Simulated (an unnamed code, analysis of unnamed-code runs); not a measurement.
# A hop of F in VInO4 (Cmcm), charge −1, part 2 of 3

How high is the barrier when F changes place in VInO4 (Cmcm)? The case: F_i hop between interstitial places, charge −1, in a cell of 48 host atoms with 1 F put in.

unnamed code; plane-wave PAW DFT, PBEsol; nudged elastic band between two relaxed defect structures at fixed charge in a uniform background.

So far: Starting point; Relaxation of the start point, charge −1.

### 3. Relaxation of the end point, charge −1

Level of this step: plane-wave PAW DFT, PBEsol; relaxation of all atoms of a defect supercell at fixed charge in a uniform background (unnamed code).

The end point is relaxed in the same cell and settings, so that the two energies compare. Atoms more than 3.2 Å from the middle of the hop start where the first relaxation left them, the nearer ones on or close to their ideal places, with small random displacements.

qm1.end/input.yaml reads:

```yaml
crystal:
  lattice:
    - [0.0, 8.54727281, 6.6422475]
    - [5.73624805, 0.0, 6.6422475]
    - [5.73624805, 8.54727281, 0.0]
  atoms:
    - { symbol: V, position: [0.30945641, 0.94936367, 0.04531406] }
    - { symbol: V, position: [0.30961115, 0.95012581, 0.54831052] }
[... 2 atom lines left out ...]
    - { symbol: V, position: [0.19543721, 0.55456279, 0.44543721] }
    - { symbol: V, position: [0.19543721, 0.55456279, 0.94543721] }
[... 1 atom line left out ...]
    - { symbol: V, position: [0.69543721, 0.05456279, 0.94543721] }
[... 3 atom lines left out ...]
    - { symbol: In, position: [0.75, 0.75, 0.75] }
[... 1 atom line left out ...]
    - { symbol: In, position: [0.0, 0.0, 0.5] }
[... 7 atom lines left out ...]
    - { symbol: O, position: [0.14654553, 0.89926904, 0.60073096] }
[... 5 atom lines left out ...]
    - { symbol: O, position: [0.85073096, 0.60345447, 0.89654553] }
[... 4 atom lines left out ...]
    - { symbol: O, position: [0.00921676, 0.74078324, 0.01611997] }
    - { symbol: O, position: [0.00921676, 0.74078324, 0.51611997] }
[... 11 atom lines left out ...]
    - { symbol: O, position: [0.26611997, 0.48388003, 0.75921676] }
[... 1 atom line left out ...]
    - { symbol: O, position: [0.76611997, 0.98388003, 0.75921676] }
    - { symbol: F, position: [-0.073, 0.8331, 0.8482] }
total_charge: -1
basis:
  ecutwfc: 420
  xc_grid: 2
hamiltonian:
  xc: pbesol
kpoints:
  mp_grid: { grid: [1, 1, 1] }
scf:
  occupations: { method: fixed }
  max_iter: 150
output:
  forces: true
relax:
  f_tol: 0.02
  max_steps: 70
  random_displacement: { amplitude: 0.01, seed: 9141 }
```

Started as:

```console
dft run input.yaml --threads 4 --pin off --max-ram 7536MiB --backend cpu --events-out ev --progress --plain --runs-dir out
```

Numbers of over 12 decimals in the logs are rounded to 6 here.

The log of the run:

```text
[...]
Crystal: 49 atoms, lattice volume = 651.329 Å³
Basis set: ecut = 420 eV, 12709 PW (Γ), exchange–correlation on 150×120×144 points (8 copies of the dense FFT grid, shifted against one another)
Bands: 253, of which v1, the nominal top of the filled ones, is band 204 counted from 1 (203 counted from 0)
Symmetry: 1 space group operations
k-points: 1
[...]
SCF iter   1: F=—  HF=-86039.910199 eV  |F-HF|=—  |Δ(HF+E_count)|=         —  Δρ=2.03e-2  dr2=2.80e0  ethr=1.77e-3  ⟨swp⟩=4.0  Hψ=719  notcnv=0  defer=46
[...]
SCF iter  11: F=-86039.114359 eV  HF=-86039.114354 eV  |F-HF|=5.66e-6  |Δ(HF+E_count)|=   7.20e-6  Δρ=3.47e-5  dr2=8.83e-6  ethr=2.45e-9  ⟨swp⟩=3.0  Hψ=764  notcnv=0
SCF 1 converged in 11 iterations: F = -86039.114359 eV  dr2 = 8.83e-6
[...]
max |Σ_I F_I| component: 6.52e-5 eV/Å
--- Relaxed structure (9 steps of the walk, 9 accepted, 0 SCFs on fresh bases) ---
  F+E_penalty+E_count = -86042.20777476 eV   max|allowed force component| = 1.881e-2 eV/Å
  atoms:
    - { symbol: V, position: [0.300768, 0.941009, 0.059264] }
    - { symbol: V, position: [0.316419, 0.951050, 0.546104] }
    [... 5 atoms left out ...]
    - { symbol: V, position: [0.712402, 0.036352, 0.934432] }
    [... 3 atoms left out ...]
    - { symbol: In, position: [0.743812, 0.762981, 0.755271] }
    [... 1 atom left out ...]
    - { symbol: In, position: [-0.014384, 0.004635, 0.513751] }
    [... 7 atoms left out ...]
    - { symbol: O, position: [0.168716, 0.914126, 0.567910] }
    [... 5 atoms left out ...]
    - { symbol: O, position: [0.834574, 0.580588, 0.902050] }
    [... 4 atoms left out ...]
    - { symbol: O, position: [0.013612, 0.735142, 0.025090] }
    - { symbol: O, position: [0.005758, 0.742836, 0.519886] }
    [... 11 atoms left out ...]
    - { symbol: O, position: [0.266002, 0.482715, 0.762597] }
    [... 1 atom left out ...]
    - { symbol: O, position: [0.722892, 1.025674, 0.751183] }
    - { symbol: F, position: [-0.086372, 0.835742, 0.822047] }
[key lines of the parts left out:]
SCF converged after 4 iterations
Free energy (F): -86042.207775 eV
Fermi energy:    5.826778 eV
```

Elapsed: 28 s, on 4 threads of Arm Neoverse V2, shared host; peak memory 0.88 GiB; 1.7 min of CPU time.

Relaxation path:

```tsv
step	energy less that of the first step (eV)	largest force component (eV/Å)
1	0.0000	4.4706
2	-2.2251	2.6323
3	-2.8965	1.5816
4	-3.0295	0.5757
5	-3.0751	0.2903
6	-3.0897	0.1741
7	-3.0918	0.1051
8	-3.0934	0.0186
9	-3.0934	0.0188
```

The atoms that moved most (Å, from the sites as typed, ahead of the random displacement):

```tsv
atom	dx	dy	dz	length
O48	0.193	-0.437	-0.008	0.478
F49	-0.136	-0.337	-0.070	0.370
O28	-0.100	-0.090	-0.258	0.291
O22	-0.104	-0.090	0.247	0.283
O18	0.172	0.101	0.074	0.212
V8	-0.168	0.052	-0.007	0.176
O19	0.131	-0.018	-0.083	0.156
O38	0.035	0.078	-0.115	0.143
```

Neighbours of F49 at the end:

```tsv
atom	distance (Å)
V8	1.949
O48	2.338
O22	2.434
O28	2.437
O32	2.490
O19	2.492
O33	2.656
In14	2.698
In12	2.707
```

Read from the output:

```
free energy                                                                                       : -86042.2078 eV
r.m.s. move of the farther half of the atoms                                                      : 0.07549 Å
largest move from the ideal geometry of this structure, a common shift of the far atoms taken out : 0.5013 Å
```

The relaxation gained 3.093 eV and ended with a largest force component of 0.019 eV/Å. The end lies 0.005 eV above the start.

[end of part 2 of 3]

[Logs are printed without paths, hosts, clocks, repeated set-up lines and the standing remarks that a program may print on its own settings, such as how far it seeks lower states.]

[Hosts, paths, dates, database ids (printed as entryN), source tags and the programs' standing remarks are cut or masked in the printed files.]
